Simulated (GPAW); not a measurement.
# Bands by layer and vacuum level of monolayer T-MgI2, part 3 of 3

How far below the vacuum do the levels of monolayer T-MgI2 lie, and where along the normal do they sit? Spin–orbit coupling is left out of the bands unless a step names it.

GPAW 26.7.0; DFT, PBEsol, PAW datasets of GPAW, plane waves, scalar-relativistic.

So far, gap on the k-mesh (eV): step 2 (relaxing the atoms) 3.61.

### 3. Layer-resolved bands, DOS and potential (continued)

Peaks of A(k,E) at the labelled points: for each region the eleven nearest the zero at most, each over 6 % of that point's highest, and the highest may be left out; weight and spread sum the levels within three half widths or 0.3 eV, so near peaks share levels. Peaks of the spectral function, the first 40 of 67 rows:

```tsv
point	weight on	E (eV)	A (1/eV)	weight near the peak	rms spread of levels (eV)
K	total	-3.25	2.375	1	0
K	total	-2.59	4.56	2	0
K	total	-2.11	2.583	1	0
K	total	-0.89	4.319	2	0
K	total	4.41	2.158	1	0
K	total	6.31	4.279	2	0
K	top	-3.25	0.704	0.293	0
K	top	-2.59	1.438	0.625	0
K	top	-2.11	0.969	0.389	0
K	top	-0.89	1.434	0.664	0
K	top	4.41	0.538	0.248	0
K	top	6.31	1.165	0.544	0
K	middle	-3.25	0.364	0.155	0
K	middle	-2.59	0.685	0.311	0
K	middle	-0.89	0.494	0.229	0
K	middle	4.41	0.747	0.349	0
K	middle	6.31	1.24	0.583	0
Γ	total	-3.19	2.155	1	0
Γ	total	-0.81	2.584	1	0
Γ	total	-0.25	5.389	4	0.139
Γ	total	-0.01	5.329	4	0.139
Γ	total	4.09	2.248	1	0
Γ	total	4.87	2.302	1	0
Γ	total	6.05	3.977	2	0.053
Γ	total	6.79	4.422	2	0
Γ	top	-3.19	0.572	0.264	0
Γ	top	-0.81	0.835	0.313	0
Γ	top	-0.25	1.982	1.5	0.139
Γ	top	-0.01	2.022	1.5	0.139
Γ	top	4.09	0.68	0.303	0
Γ	top	4.87	0.698	0.305	0
Γ	top	6.05	1.16	0.587	0.052
Γ	top	6.79	0.87	0.384	0
Γ	middle	-3.19	0.607	0.285	0
Γ	middle	-0.81	0.242	0.1	0
Γ	middle	-0.27	0.36	0.232	0.136
Γ	middle	-0.03	0.278	0.232	0.136
Γ	middle	4.09	0.321	0.144	0
Γ	middle	4.87	0.27	0.117	0
Γ	middle	6.07	0.181	0.064	0.053
```

From the valence-band maximum. Planar mean, electrostatic potential against z:

z (Å), planar mean, electrostatic potential (eV) and a bar from the least value:
```
      0.0        6.3 ##############################
      0.5        6.3 ##############################
      1.0        6.3 ##############################
      1.5        6.3 ##############################
      2.0        6.3 ##############################
      2.5        6.3 ##############################
      3.0        6.3 ##############################
      3.5        6.3 ##############################
      4.0        6.3 ##############################
      4.5        6.3 ##############################
      5.0        6.3 ##############################
      5.5        6.2 ##############################
      6.0        5.8 #############################
      6.5        3.8 ##########################
      7.0       -3.3 ###############
      7.5      -13.5 
      8.0       -6.3 ###########
      8.5       -0.6 ####################
      9.0       -2.8 ################
      9.5       -2.4 #################
     10.0       -0.8 ###################
     10.5       -7.6 #########
     11.0      -13.0 #
     11.5       -2.0 #################
     12.0        4.2 ###########################
     12.5        5.9 #############################
     13.0        6.2 ##############################
     13.5        6.3 ##############################
     14.0        6.3 ##############################
     14.5        6.3 ##############################
     15.0        6.3 ##############################
     15.5        6.3 ##############################
     16.0        6.3 ##############################
     16.5        6.3 ##############################
     17.0        6.3 ##############################
     17.5        6.3 ##############################
     18.0        6.3 ##############################
```

The DOS has structure finer than the step of the table below, so its rows give means over 0.5 eV, whole bins alone (the curve runs from -13.3 to 6.62 eV). Peaks (eV: height): -11.28: 8.38, -3.08: 4.22, -1.48: 4.61, -0.68: 8.28, 4.32: 3.39, 5.42: 4.11, 5.92: 6.30.

DOS against E, zero at the valence-band maximum; means over each step:

E (eV), DOS (states/eV/cell) and a bar:
```
    -13.0       0.00 
    -12.5       0.00 
    -12.0       0.81 #####
    -11.5       4.23 ########################
    -11.0       2.95 #################
    -10.5       0.00 
    -10.0       0.00 
     -9.5       0.00 
     -9.0       0.00 
     -8.5       0.00 
     -8.0       0.00 
     -7.5       0.00 
     -7.0       0.00 
     -6.5       0.00 
     -6.0       0.00 
     -5.5       0.00 
     -5.0       0.00 
     -4.5       0.00 
     -4.0       0.08 
     -3.5       1.95 ###########
     -3.0       3.46 ####################
     -2.5       1.49 #########
     -2.0       2.48 ##############
     -1.5       3.28 ###################
     -1.0       5.25 ##############################
     -0.5       4.99 ############################
      0.0       1.01 ######
      0.5       0.00 
      1.0       0.00 
      1.5       0.00 
      2.0       0.00 
      2.5       0.00 
      3.0       0.00 
      3.5       0.30 ##
      4.0       1.18 #######
      4.5       1.54 #########
      5.0       1.22 #######
      5.5       2.00 ###########
      6.0       4.80 ###########################
```

Electrostatic potential energy averaged over the atom's compensation charge by atom:

```tsv
atom	electrostatic potential energy averaged over the atom's compensation charge (eV)
I1	-142
Mg2	-58
I3	-142
```

States with weight above 0.08 nearest the zero at K of the zone, within the window kept, -3.7 to 6.9 eV (levels that the program groups as degenerate share a row):

```tsv
E (eV)	weight, total	weight, top	weight, middle
-3.26	1.00	0.29	0.15
-2.59	2.00	0.62	0.31
-2.10	1.00	0.39	0.03
-0.89	2.00	0.66	0.23
4.41	1.00	0.25	0.35
6.32	2.00	0.54	0.58
```

States with weight above 0.08 nearest the zero at Γ of the zone, within the window kept, -3.7 to 6.9 eV (levels that the program groups as degenerate share a row):

```tsv
E (eV)	weight, total	weight, top	weight, middle
-3.19	1.00	0.26	0.28
-0.82	1.00	0.31	0.10
-0.28	2.00	0.73	0.14
0.00	2.00	0.77	0.09
4.09	1.00	0.30	0.14
4.86	1.00	0.30	0.12
5.99	1.00	0.24	0.03
6.09	1.00	0.35	0.03
6.79	2.00	0.38	0.66
```

States with weight above 0.08 nearest the zero at M of the zone, within the window kept, -3.7 to 6.9 eV (levels that the program groups as degenerate share a row):

```tsv
E (eV)	weight, total	weight, top	weight, middle
-3.68	1.00	0.30	0.16
-3.07	1.00	0.34	0.12
-1.51	1.00	0.31	0.16
-1.21	1.00	0.34	0.10
-0.83	1.00	0.31	0.14
-0.51	1.00	0.40	0.03
3.61	1.00	0.24	0.28
5.35	1.00	0.32	0.13
5.47	1.00	0.29	0.23
6.46	1.00	0.35	0.13
```

The largest force component on a free atom is 0.018 eV/Å, so the atoms are at rest for these settings too.

### 4. What came out

```json
{
  "ionisation potential": "6.33 eV",
  "electron affinity (Kohn–Sham)": "2.72 eV"
}
```

**Reading.** The valence top of monolayer T-MgI2 lies 6.33 eV below the vacuum and the lowest empty level 2.72 eV. The gap on the path is indirect, from Γ to M. Spin–orbit coupling is left out, which matters for the heavy atoms here. The affinity uses the Kohn–Sham gap, which is too small, so the true affinity is lower and the true ionisation potential usually higher.

What the underlying runs cost (GPAW, PBEsol, MgI2, 3 atoms, k-mesh 6×6×1, cutoff 420 eV), all on 4 MPI ranks of Arm Neoverse V1, shared host:

| run | wall time |
| --- | --- |
| relaxation | 40 s |
| SCF and bands | 36 s |

[Logs are printed without paths, hosts, clocks, repeated set-up lines and the standing remarks that a program may print on its own settings, such as how far it seeks lower states.]

[Hosts, paths, dates, database ids (printed as entryN), source tags and the programs' standing remarks are cut or masked in the printed files.]

[Maps of the electrostatic potential energy from the unnamed code leave out the sawtooth potential of an applied field or a dipole correction, so their vacuum need not be flat; work functions include it.]
